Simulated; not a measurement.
# Sb_C (−1) in a 108-atom cell of SiC (P6_3mc)

Aim: the structure, spin and electronic states of Sb_C in SiC (P6_3mc) with charge −1. The model is a cell of 108 host atoms with 1 C taken out and 1 Sb put in.

Method: plane-wave PAW DFT, r2SCAN; relaxation and single points of a defect supercell at fixed charge in a uniform background.

### Step 1. The starting structure

The cell holds 108 atoms: 54 Si, 53 C and 1 Sb. Cell: a = 9.236 Å, b = 9.236 Å, c = 15.108 Å, α = 90.0°, β = 90.0°, γ = 120.0°. It derives from SiC (space group P6_3mc). Nearest the centre at fractional (0.556, 0.444, 0.542): Sb59 at 0.00 Å, Si89 at 1.89 Å, Si53 at 1.89 Å, Si101 at 1.89 Å, Si51 at 1.89 Å, C23 at 3.08 Å, C47 at 3.08 Å, C11 at 3.08 Å. The cell carries charge −1.

Known beforehand: the electronic dielectric constant, (7.09, 7.09, 7.35), and the static one, (10.43, 10.43, 10.95), computed on the host (DFPT, PBEsol, on the r2SCAN cell), and a cell off the functional's own equilibrium shifts the ionic part.

The cell's shortest repeat is 9.2 Å.

Spin is on, and the cell's moment is fixed at 2 μB.

### Step 2. Relaxation, r2SCAN

Each atom starts 0.05 Å or so off its site in a random direction: a symmetric start keeps its symmetry, and would miss off-centre moves and Jahn–Teller distortions. Forces are taken at one point at (¼, ¼, ¼). The cell holds 1 electron more than the neutral one, with a uniform background that keeps it neutral on the whole. The moment is locked at 2 μB to get this spin state; other moments, where tried, are runs of their own.

qm1_M2.relax/input.yaml reads:

```yaml
crystal:
  lattice:
    - [9.23599493, 0.0, 0.0]
    - [-4.61799746, 7.99860624, 0.0]
    - [0.0, 0.0, 15.1078644]
  atoms:
    - { symbol: Si, position: [0.11111111, 0.22222222, 0.8329854] }
    - { symbol: Si, position: [0.22222222, 0.11111111, 0.3329854] }
    - { symbol: Si, position: [0.22222222, 0.11111111, 0.66650102] }
[... 1 atom line left out ...]
    - { symbol: Si, position: [0.0, 0.0, 0.49972248] }
[... 3 atom lines left out ...]
    - { symbol: C, position: [0.11111111, 0.22222222, 0.70799668] }
[... 1 atom line left out ...]
    - { symbol: C, position: [0.22222222, 0.11111111, 0.54152848] }
[... 2 atom lines left out ...]
    - { symbol: Si, position: [0.22222222, 0.44444444, 0.3329854] }
    - { symbol: Si, position: [0.22222222, 0.44444444, 0.66650102] }
[... 1 atom line left out ...]
    - { symbol: Si, position: [0.0, 0.33333333, 0.49972248] }
[... 5 atom lines left out ...]
    - { symbol: C, position: [0.22222222, 0.44444444, 0.54152848] }
[... 5 atom lines left out ...]
    - { symbol: Si, position: [0.0, 0.66666667, 0.49972248] }
[... 2 atom lines left out ...]
    - { symbol: C, position: [0.0, 0.66666667, 0.37436694] }
[... 4 atom lines left out ...]
    - { symbol: Si, position: [0.44444444, 0.22222222, 0.8329854] }
    - { symbol: Si, position: [0.55555556, 0.11111111, 0.3329854] }
    - { symbol: Si, position: [0.55555556, 0.11111111, 0.66650102] }
[... 1 atom line left out ...]
    - { symbol: Si, position: [0.33333333, 0.0, 0.49972248] }
[... 2 atom lines left out ...]
    - { symbol: C, position: [0.33333333, 0.0, 0.37436694] }
    - { symbol: C, position: [0.44444444, 0.22222222, 0.70799668] }
[... 1 atom line left out ...]
    - { symbol: C, position: [0.55555556, 0.11111111, 0.54152848] }
[... 1 atom line left out ...]
    - { symbol: Si, position: [0.44444444, 0.55555556, 0.8329854] }
    - { symbol: Si, position: [0.55555556, 0.44444444, 0.3329854] }
    - { symbol: Si, position: [0.55555556, 0.44444444, 0.66650102] }
[... 1 atom line left out ...]
    - { symbol: Si, position: [0.33333333, 0.33333333, 0.49972248] }
[... 2 atom lines left out ...]
    - { symbol: C, position: [0.33333333, 0.33333333, 0.37436694] }
    - { symbol: C, position: [0.44444444, 0.55555556, 0.70799668] }
[... 1 atom line left out ...]
    - { symbol: Sb, position: [0.55555556, 0.44444444, 0.54152848] }
[... 2 atom lines left out ...]
    - { symbol: Si, position: [0.55555556, 0.77777778, 0.3329854] }
    - { symbol: Si, position: [0.55555556, 0.77777778, 0.66650102] }
[... 1 atom line left out ...]
    - { symbol: Si, position: [0.33333333, 0.66666667, 0.49972248] }
[... 2 atom lines left out ...]
    - { symbol: C, position: [0.33333333, 0.66666667, 0.37436694] }
[... 2 atom lines left out ...]
    - { symbol: C, position: [0.55555556, 0.77777778, 0.54152848] }
[... 5 atom lines left out ...]
    - { symbol: Si, position: [0.66666667, 0.0, 0.49972248] }
[... 3 atom lines left out ...]
    - { symbol: C, position: [0.77777778, 0.22222222, 0.70799668] }
[... 3 atom lines left out ...]
    - { symbol: Si, position: [0.77777778, 0.55555556, 0.8329854] }
    - { symbol: Si, position: [0.88888889, 0.44444444, 0.3329854] }
    - { symbol: Si, position: [0.88888889, 0.44444444, 0.66650102] }
[... 1 atom line left out ...]
    - { symbol: Si, position: [0.66666667, 0.33333333, 0.49972248] }
[... 2 atom lines left out ...]
    - { symbol: C, position: [0.66666667, 0.33333333, 0.37436694] }
    - { symbol: C, position: [0.77777778, 0.55555556, 0.70799668] }
[... 1 atom line left out ...]
    - { symbol: C, position: [0.88888889, 0.44444444, 0.54152848] }
[... 2 atom lines left out ...]
    - { symbol: Si, position: [0.88888889, 0.77777778, 0.3329854] }
    - { symbol: Si, position: [0.88888889, 0.77777778, 0.66650102] }
[... 1 atom line left out ...]
    - { symbol: Si, position: [0.66666667, 0.66666667, 0.49972248] }
[... 2 atom lines left out ...]
    - { symbol: C, position: [0.66666667, 0.66666667, 0.37436694] }
    - { symbol: C, position: [0.77777778, 0.88888889, 0.70799668] }
[... 1 atom line left out ...]
    - { symbol: C, position: [0.88888889, 0.77777778, 0.54152848] }
    - { symbol: C, position: [0.77777778, 0.88888889, 0.04152848] }
  host:
    repeats: [3, 3, 1]
    atoms:
      - { symbol: Si, position: [0.33333333, 0.66666667, 0.8329854] }
      - { symbol: Si, position: [0.66666667, 0.33333333, 0.3329854] }
      # ... 10 more atoms of the perfect host
total_charge: -1
basis:
  ecutwfc: 500
  xc_grid: 2
hamiltonian:
  xc: r2scan
  pseudopotentials: { kind: paw, paw: { folder: soft_1 } }
kpoints:
  mp_grid: { grid: [1, 1, 1], shift: [0.25, 0.25, 0.25] }
magnetization:
  spin_polarized: true
  initial_magnetization: 2
  spin_locking: { lock_magnetization: hard }
scf:
  occupations: { method: fixed }
  max_iter: 80
output:
  forces: true
  charged_corrections:
    epsilon: [7.09, 7.09, 7.35]
    static_epsilon: [10.43, 10.43, 10.95]
    defect_position: [0.555556, 0.444444, 0.541528]
relax:
  f_tol: 0.02
  max_steps: 80
  random_displacement: { amplitude: 0.05, seed: 6824 }
checkpoint:
  write: "../qm1_M2.relax.run"
  compress: false
  write_wavefunctions: true
  write_every: 100000
```

Run with:

```console
$ dft run input.yaml --threads 4 --pin off --max-ram 15073MiB --backend cpu --events-out ev --progress --plain --runs-dir out
```

Numbers of over 12 decimals in the logs are rounded to 6 here.

Log:

```text
[... repeated set-up lines and file paths are left out, and long positions are rounded to six places ...]
Warning: This run holds its total moment fixed (magnetization.spin_locking.lock_magnetization: hard) and mixes its density by anderson or broyden (scf.mixing.algorithm, typed or taken by auto). [...]
Engine: dft, aarch64-unknown-linux-gnu
Pseudopotentials: kind: paw
Pseudopotential: Si, paw, valence charge 4, recommended cutoff 500 eV (meta_gga), soft_1/Si.paw
Pseudopotential: C, paw, valence charge 4, recommended cutoff 500 eV (meta_gga), soft_1/C.paw
Pseudopotential: Sb, paw, valence charge 15, recommended cutoff 500 eV (meta_gga), soft_1/Sb.paw
Functional definition: r2SCAN
  parameter k0 = 0.174
  parameter k1 = 0.065
  parameter a1 = 4.9479
  exchange = r2scan_x(k0 = k0, k1 = k1, a1 = a1)
  correlation = r2scan_c
Crystal: 108 atoms, lattice volume = 1116.095 Å³
Basis set: ecut = 500 eV, 28399 PW (Γ), exchange–correlation on 144×144×240 points (8 copies of the dense FFT grid, shifted against one another)
Bands: 331, of which v1, the nominal top of the filled ones, is band 222 counted from 1 (221 counted from 0)
Symmetry: 1 space group operations
k-points: 1
Non-local potential: Si, projectors of the file, l = 0: 2, l = 1: 2, l = 2: 1
Non-local potential: C, projectors of the file, l = 0: 2, l = 1: 2, l = 2: 1
Non-local potential: Sb, projectors of the file, l = 0: 2, l = 1: 2, l = 2: 2, l = 3: 1
PAW form: soft (Blöchl's): semilocal exchange-correlation on the pseudo side does not see the compensation charge
PAW frozen core: Si, regenerated for the run's functional (the file was generated under x = pbe(κ = 0.804, μ = 0.219515), c = pbe(β = 0.066725))
PAW frozen core: C, regenerated for the run's functional (the file was generated under x = pbe(κ = 0.804, μ = 0.219515), c = pbe(β = 0.066725))
PAW frozen core: Sb, regenerated for the run's functional (the file was generated under x = pbe(κ = 0.804, μ = 0.219515), c = pbe(β = 0.066725))
PAW one-centre angular grid: Si, 302 points (default); XC on 160 Gauss nodes
PAW one-centre angular grid: C, 302 points (default); XC on 219 of its mesh's 2255 points in the sphere
PAW one-centre angular grid: Sb, 590 points (default); XC on 160 Gauss nodes
Initial density: superposition of atomic densities (chi_scale 0.1, normalization cell)
Starting moments: Σ|m| = 2 μB on 108 of 108 sites
Initial wavefunctions: pseudopotential atomic-orbital guess
Functional: x = r2scan, c = r2scan; τ floored in thin density (d = 2e-4 eV/Å³)
SCF iter   1: F=—  HF=-54413.816064 eV  |F-HF|=—  |Δ(HF+E_count)|=         —  Δρ=7.13e-2 (↑7.03e-2 ↓7.13e-2)  dr2=2.78e2  dr2_τ=7.35e0  dr2_m=1.26e-2  M=2.000 μB ∫|m|=2.000 μB  β_m=1.20  ethr=3.10e-3  ⟨swp⟩=5.0  Hψ=2251  notcnv=0  defer=210
preconditioner: auto → Resta (q_TF=auto, 2.340 Å⁻¹)  ε∞=3.8  [insulator: Δε(μ)=0.261 eV  Ē_g=13.741 eV  n_scr=244 (ndim 8)  ℏωp=23.2 eV  f_vac=0.000  ε∞_Penn≈3.8]
spin=Collinear: Resta preconditioning applied to the charge; magnetization (m = ρ↑ − ρ↓) channel mixes plain (no charge-response kernel on spin).
SCF iter   2: F=—  HF=-54360.154152 eV  |F-HF|=—  |Δ(HF+E_count)|=    5.37e1  Δρ=4.13e-2 (↑4.13e-2 ↓4.13e-2)  dr2=9.03e1  dr2_τ=3.78e-1  dr2_m=1.76e-3  M=2.000 μB ∫|m|=2.076 μB  β_m=1.20  ethr=3.10e-3  ⟨swp⟩=3.0  Hψ=1122  notcnv=0  defer=213  κ⁻¹=1.0e0(r=1)
SCF iter   3: F=—  HF=-54343.564853 eV  |F-HF|=—  |Δ(HF+E_count)|=    1.66e1  Δρ=1.58e-2 (↑1.58e-2 ↓1.57e-2)  dr2=7.78e0  dr2_τ=3.40e-2  dr2_m=4.98e-4  M=2.000 μB ∫|m|=2.151 μB  β_m=1.20  ethr=3.10e-3  ⟨swp⟩=3.0  Hψ=1014  notcnv=0  defer=212  κ⁻¹=6.2e-2(r=2)
SCF iter   4: F=—  HF=-54344.293606 eV  |F-HF|=—  |Δ(HF+E_count)|=   7.29e-1  Δρ=1.03e-2 (↑1.03e-2 ↓1.03e-2)  dr2=2.73e0  dr2_τ=1.44e-2  dr2_m=2.51e-4  M=2.000 μB ∫|m|=2.136 μB  β_m=1.20  ethr=1.75e-3  ⟨swp⟩=3.0  Hψ=938  notcnv=0  defer=214  κ⁻¹=4.0e-3(r=3)
SCF iter   5: F=—  HF=-54344.746659 eV  |F-HF|=—  |Δ(HF+E_count)|=   4.53e-1  Δρ=1.47e-3 (↑1.47e-3 ↓1.45e-3)  dr2=1.34e-1  dr2_τ=7.85e-4  dr2_m=2.21e-4  M=2.000 μB ∫|m|=2.112 μB  β_m=1.20  ethr=6.14e-4  ⟨swp⟩=3.0  Hψ=894  notcnv=0  defer=213  κ⁻¹=1.8e-4(r=4)
SCF iter   6: F=—  HF=-54344.754813 eV  |F-HF|=—  |Δ(HF+E_count)|=   8.15e-3  Δρ=7.10e-4 (↑7.10e-4 ↓6.72e-4)  dr2=3.11e-2  dr2_τ=1.83e-4  dr2_m=4.93e-4  M=2.000 μB ∫|m|=2.118 μB  β_m=1.20  ethr=3.01e-5  ⟨swp⟩=4.0  Hψ=846  notcnv=0  defer=214  κ⁻¹=6.3e-5(r=5)
SCF iter   7: F=—  HF=-54344.757545 eV  |F-HF|=—  |Δ(HF+E_count)|=   2.73e-3  Δρ=5.67e-4 (↑5.67e-4 ↓5.63e-4)  dr2=9.53e-3  dr2_τ=7.33e-5  dr2_m=2.59e-5  M=2.000 μB ∫|m|=2.114 μB  β_m=1.20  ethr=7.00e-6  ⟨swp⟩=3.0  Hψ=895  notcnv=0  defer=214  κ⁻¹=2.1e-5(r=6)
SCF iter   8: F=—  HF=-54344.758774 eV  |F-HF|=—  |Δ(HF+E_count)|=   1.23e-3  Δρ=2.58e-4 (↑2.45e-4 ↓2.58e-4)  dr2=2.55e-3  dr2_τ=9.90e-6  dr2_m=3.87e-5  M=2.000 μB ∫|m|=2.115 μB  β_m=1.20  ethr=2.15e-6  ⟨swp⟩=2.0  Hψ=1100  notcnv=0  defer=214  κ⁻¹=3.6e-6(r=7)
SCF iter   9: F=—  HF=-54344.759418 eV  |F-HF|=—  |Δ(HF+E_count)|=   6.45e-4  Δρ=1.24e-4 (↑1.24e-4 ↓1.22e-4)  dr2=8.89e-4  dr2_τ=4.11e-6  dr2_m=3.15e-6  M=2.000 μB ∫|m|=2.116 μB  β_m=1.20  ethr=5.75e-7  ⟨swp⟩=2.0  Hψ=890  notcnv=0  defer=214  κ⁻¹=2.1e-6(r=8)
SCF iter  10: F=—  HF=-54344.759540 eV  |F-HF|=—  |Δ(HF+E_count)|=   1.22e-4  Δρ=4.44e-5 (↑4.44e-5 ↓3.55e-5)  dr2=2.42e-4  dr2_τ=4.00e-7  dr2_m=4.58e-6  M=2.000 μB ∫|m|=2.115 μB  β_m=1.20  ethr=2.00e-7  ⟨swp⟩=2.5  Hψ=839  notcnv=0  defer=214  κ⁻¹=5.9e-7(r=8)
SCF iter  11: F=—  HF=-54344.759538 eV  |F-HF|=—  |Δ(HF+E_count)|=   2.50e-6  Δρ=1.57e-5 (↑1.57e-5 ↓1.57e-5)  dr2=1.01e-5  dr2_τ=4.81e-8  dr2_m=5.41e-8  M=2.000 μB ∫|m|=2.115 μB  β_m=1.20  ethr=5.44e-8  ⟨swp⟩=2.0  Hψ=887  notcnv=0  defer=214  κ⁻¹=1.9e-6(r=8)
SCF iter  12: F=—  HF=-54344.759535 eV  |F-HF|=—  |Δ(HF+E_count)|=   2.73e-6  Δρ=8.79e-6 (↑8.75e-6 ↓8.79e-6)  dr2=3.95e-6  dr2_τ=1.34e-8  dr2_m=5.19e-8  M=2.000 μB ∫|m|=2.115 μB  β_m=1.20  ethr=2.25e-9  ⟨swp⟩=4.0  Hψ=1767  notcnv=0  κ⁻¹=1.0e-6(r=8)
SCF iter  13: F=-54344.759535 eV  HF=-54344.759535 eV  |F-HF|=1.82e-9  |Δ(HF+E_count)|=   4.45e-7  Δρ=5.06e-6 (↑5.06e-6 ↓4.93e-6)  dr2=7.37e-7  dr2_τ=4.64e-9  dr2_m=3.08e-9  M=2.000 μB ∫|m|=2.115 μB  ethr=8.91e-10  ⟨swp⟩=3.5  Hψ=1549  notcnv=0
SCF 1 converged in 13 iterations: F = -54344.759535 eV  dr2 = 7.37e-7
  greatest PAW one-centre occupation: 0.996 electrons in one spin orbital (limit 2), on the Sb atom at site 58 (counted from 0), in its partial waves of l = 2
[...]
relax step   6: F+E_penalty+E_count = -54362.77408286 eV  Δ(F+E_penalty+E_count) = -2.507e-2 eV  max|allowed force component| = 4.643e-2 eV/Å  Δτ_max = 0.0183 Å  (7 SCF iters, dr2 threshold 5.17e-6 eV, accepted)
relax step   7: F+E_penalty+E_count = -54362.77493319 eV  Δ(F+E_penalty+E_count) = -8.503e-4 eV  max|allowed force component| = 3.527e-2 eV/Å  Δτ_max = 0.0054 Å  (8 SCF iters, accepted)
relax step   8: F+E_penalty+E_count = -54362.77524085 eV  Δ(F+E_penalty+E_count) = -3.077e-4 eV  max|allowed force component| = 2.681e-2 eV/Å  Δτ_max = 0.0052 Å  (8 SCF iters, accepted)
relax step   9: F+E_penalty+E_count = -54362.77528805 eV  Δ(F+E_penalty+E_count) = -4.719e-5 eV  max|allowed force component| = 8.033e-3 eV/Å  Δτ_max = 0.0021 Å  (6 SCF iters, dr2 threshold 4.15e-7 eV, accepted)
iter 1 solved again at ethr=6.62e-12 eV; its pass at ethr=3.10e-3 eV (dr2=2.94e-8 eV) is discarded
SCF iter   1: F=—  HF=-54362.775288 eV  |F-HF|=—  |Δ(HF+E_count)|=         —  Δρ=9.51e-7 (↑9.51e-7 ↓7.92e-7)  dr2=2.94e-8  dr2_τ=1.12e-10  dr2_m=8.82e-10  M=2.000 μB ∫|m|=2.157 μB  β_m=1.20  ethr=6.62e-12  ⟨swp⟩=1.0  Hψ=1490  notcnv=0  defer=211
SCF iter   2: F=-54362.775288 eV  HF=-54362.775288 eV  |F-HF|=8.37e-9  |Δ(HF+E_count)|=   1.44e-8  Δρ=7.34e-7 (↑7.34e-7 ↓6.29e-7)  dr2=2.07e-8  dr2_τ=4.35e-11  dr2_m=1.42e-10  M=2.000 μB ∫|m|=2.157 μB  ethr=6.62e-12  ⟨swp⟩=1.0  Hψ=1506  notcnv=0
SCF 10 converged in 2 iterations: F = -54362.775288 eV  dr2 = 2.07e-8
relax step  10: F+E_penalty+E_count = -54362.77528805 eV  Δ(F+E_penalty+E_count) = -8.251e-9 eV  max|allowed force component| = 8.018e-3 eV/Å  Δτ_max = 0.0000 Å  (2 SCF iters, accepted)
NSCF: frozen V_eff on 1 k-points
the band table was solved once a step of the walk had ended and its energy, with any forces and stress, was formed, with the checks that follow a solve (3480 applications of the Hamiltonian). They found nothing against the state; [...]
iter 1 solved again at ethr=4.64e-12 eV; its pass at ethr=3.10e-3 eV (dr2=2.06e-8 eV) is discarded
SCF iter   1: F=—  HF=-54362.775288 eV  |F-HF|=—  |Δ(HF+E_count)|=         —  Δρ=7.33e-7 (↑7.33e-7 ↓6.29e-7)  dr2=2.06e-8  dr2_τ=4.36e-11  dr2_m=1.42e-10  M=2.000 μB ∫|m|=2.157 μB  β_m=1.20  ethr=4.64e-12  ⟨swp⟩=1.0  Hψ=1840  notcnv=0
SCF iter   2: F=-54362.775288 eV  HF=-54362.775288 eV  |F-HF|=6.16e-9  |Δ(HF+E_count)|=   6.10e-9  Δρ=5.72e-7 (↑5.72e-7 ↓5.18e-7)  dr2=1.35e-8  dr2_τ=2.69e-11  dr2_m=2.65e-11  M=2.000 μB ∫|m|=2.157 μB  ethr=4.64e-12  ⟨swp⟩=3.0  Hψ=1275  notcnv=0
SCF 11 converged in 2 iterations: F = -54362.775288 eV  dr2 = 1.35e-8
NSCF: frozen V_eff on 1 k-points
the band table was solved once a step of the walk had ended and its energy, with any forces and stress, was formed, with the checks that follow a solve (2139 applications of the Hamiltonian). They found nothing against the state; [...]
SCF converged after 2 iterations
Stability not checked: this state was not tested for a lower state beside it, because the mixer in use, unlike msr1, does not test its closes by its own steps (another_mixer; see scf.mixing.algorithm and scf.lower_state_search)
Magnetization: 2.0000 μB (223.0000 up, 221.0000 down)
Absolute magnetization: 2.1606 μB (∫|ρ↑−ρ↓|, with the PAW one-centre terms)
Spin contamination: 0.0051 ħ² per cell (⟨S²⟩ above its minimum at these occupations)
Per-site moments (μB) at R_I (Å): [(0.0024964, 0.775429), (0.00394472, 0.767823), (0.00606378, 0.775110), [... 105 left out ...]
Free energy (F): -54362.775288 eV
Harris-Foulkes:  -54362.775288 eV  (|F-HF|=6.16e-9)
Internal energy: -54362.775288 eV  (E = F + TS)
E sigma→0 (E₀):  -54362.775288 eV
Fermi energy:    12.345883 (↑ 12.390781, ↓ 9.841306) eV
--- Per-component energies (eV) ---
  E_band       = 1303.407758
  E_kinetic    = 7345.232414
  E_local      = -6846.824130  (includes V_loc(G=0)·N_el)
  E_nonlocal   = 2762.249315
  E_hartree    = 2524.217378
  E_xc         = -5546.841035
  E_vxc        = -6429.365466  (∫ρ·V_xc dr)
  E_paw        = -37946.875147  (= ΣΔE_a)
  E_vpaw       = -876.764975  (= ΣTr[D̂ρ^β])
  E_aug_tail   = 0.000833  (compensation charges beyond the density's cutoff)
  E_vtau       = 300.445351  (kinetic-family band-sum trace: ∫τ·v_τ [+ j·A + Jᵃ·Aᵃ] dr)
  E_ewald      = -16649.000569
  E_core_change = -4.934346  (= ΣΔE_core)
  E_smearing   = -0.000000  (= −TS)
  E_closure    = 0.000000  (closes the sum)
  E_deformation_potential = -18.377970  (in the stress; not in F)
  Σ components = -54362.775288   (vs F -54362.775288, Δ=0.00e0)
--- Forces (eV/Å), atoms counted from 1 ---
  atom   1  Si     0.00035022    -0.00010649     0.00091626
  atom   2  Si    -0.00019809     0.00051243    -0.00110355
  [... 8 atoms left out ...]
  atom  11  C      0.00055436     0.00018843    -0.00006282
  [... 11 atoms left out ...]
  atom  23  C     -0.00115239     0.00112489    -0.00082666
  [... 23 atoms left out ...]
  atom  47  C     -0.00075668     0.00083789    -0.00078280
  [... 3 atoms left out ...]
  atom  51  Si     0.00358448    -0.00171249    -0.00696004
  [... 1 atom left out ...]
  atom  53  Si    -0.00123753    -0.00170630     0.00035905
  [... 5 atoms left out ...]
  atom  59  Sb    -0.00089515     0.00061920     0.00764843
  [... 11 atoms left out ...]
  atom  71  C     -0.00154505     0.00048079    -0.00039329
  [... 17 atoms left out ...]
  atom  89  Si    -0.00080201     0.00070910    -0.00089869
  [... 11 atoms left out ...]
  atom 101  Si     0.00010905     0.00275727    -0.00007755
  [... 5 atoms left out ...]
  atom 107  C      0.00074622    -0.00087792     0.00045421
  [... 1 atom left out ...]
  max |Σ_I F_I| component: 4.01e-2 eV/Å
--- Charged-cell corrections in eV (Makov–Payne, q = -1.000 e, ε = [10.430, 10.430, 10.950]) ---
  F (periodic)     = -54362.775288  (uncorrected; the corrections below are reported, never added to it)
  E_corr1          = +0.166523  (monopole, q²α_M/2ε̄L, of the cell on which ε is isotropic)
  F Makov-Payne    = -54362.608765  (F + E_corr1; no measured alignment; for a localised charge, not one spread in a band: unchecked)
  no potential alignment in this run, which stands beside a crystal: run the host's input off dft write-host-input, and read the two finished runs by dft place-levels (neither reads a slab, a wire or a sheet, whose cell leaves a vacuum)
--- Band table (eV) ---
  k-point 0 ↑: bands = ["-18.4164", "-18.4153", "-18.4139", "-18.3337", [... 323 left out ...] "18.4050", "18.4281", "18.4507", "18.4608"]
  k-point 0 ↓: bands = ["-18.4100", "-18.4090", "-18.4088", "-18.3262", [... 323 left out ...] "18.4378", "18.4678", "18.4891", "18.4947"]
--- Relaxed structure (10 steps of the walk, 10 accepted, 0 SCFs on fresh bases) ---
  F+E_penalty+E_count = -54362.77528805 eV   max|allowed force component| = 8.018e-3 eV/Å
  atoms:
    - { symbol: Si, position: [0.113444, 0.221856, 0.833542] }
    - { symbol: Si, position: [0.219853, 0.110070, 0.329390] }
    [... 8 atoms left out ...]
    - { symbol: C, position: [0.216813, 0.104826, 0.542280] }
    [... 11 atoms left out ...]
    - { symbol: C, position: [0.216537, 0.446246, 0.542314] }
    [... 23 atoms left out ...]
    - { symbol: C, position: [0.554272, 0.105381, 0.542161] }
    [... 3 atoms left out ...]
    - { symbol: Si, position: [0.557043, 0.444973, 0.697672] }
    [... 1 atom left out ...]
    - { symbol: Si, position: [0.285060, 0.309844, 0.489816] }
    [... 5 atoms left out ...]
    - { symbol: Sb, position: [0.554507, 0.446807, 0.544479] }
    [... 11 atoms left out ...]
    - { symbol: C, position: [0.554598, 0.784380, 0.542437] }
    [... 17 atoms left out ...]
    - { symbol: Si, position: [0.688952, 0.312308, 0.490172] }
    [... 11 atoms left out ...]
    - { symbol: Si, position: [0.691390, 0.716366, 0.489841] }
    [... 5 atoms left out ...]
    - { symbol: C, position: [0.896351, 0.784280, 0.542323] }
    [... 1 atom left out ...]
```

Elapsed: 12 min, on 4 threads of Arm Neoverse V1, shared host; peak memory 5.4 GiB; 46 min of CPU time.

(Continued in part 2 of 2.)

[Logs are printed without paths, hosts, clocks, repeated set-up lines and the standing remarks that a program may print on its own settings, such as how far it seeks lower states.]

[Hosts, paths, dates, database ids (printed as entryN), source tags and the programs' standing remarks are cut or masked in the printed files.]

[A defect's name tells the site on which it was built; relaxed atoms can leave that site.]

[For some hosts the program warned that the k-mesh of the response run may be too coarse for force constants and the static dielectric constant; such warnings are not shown here.]
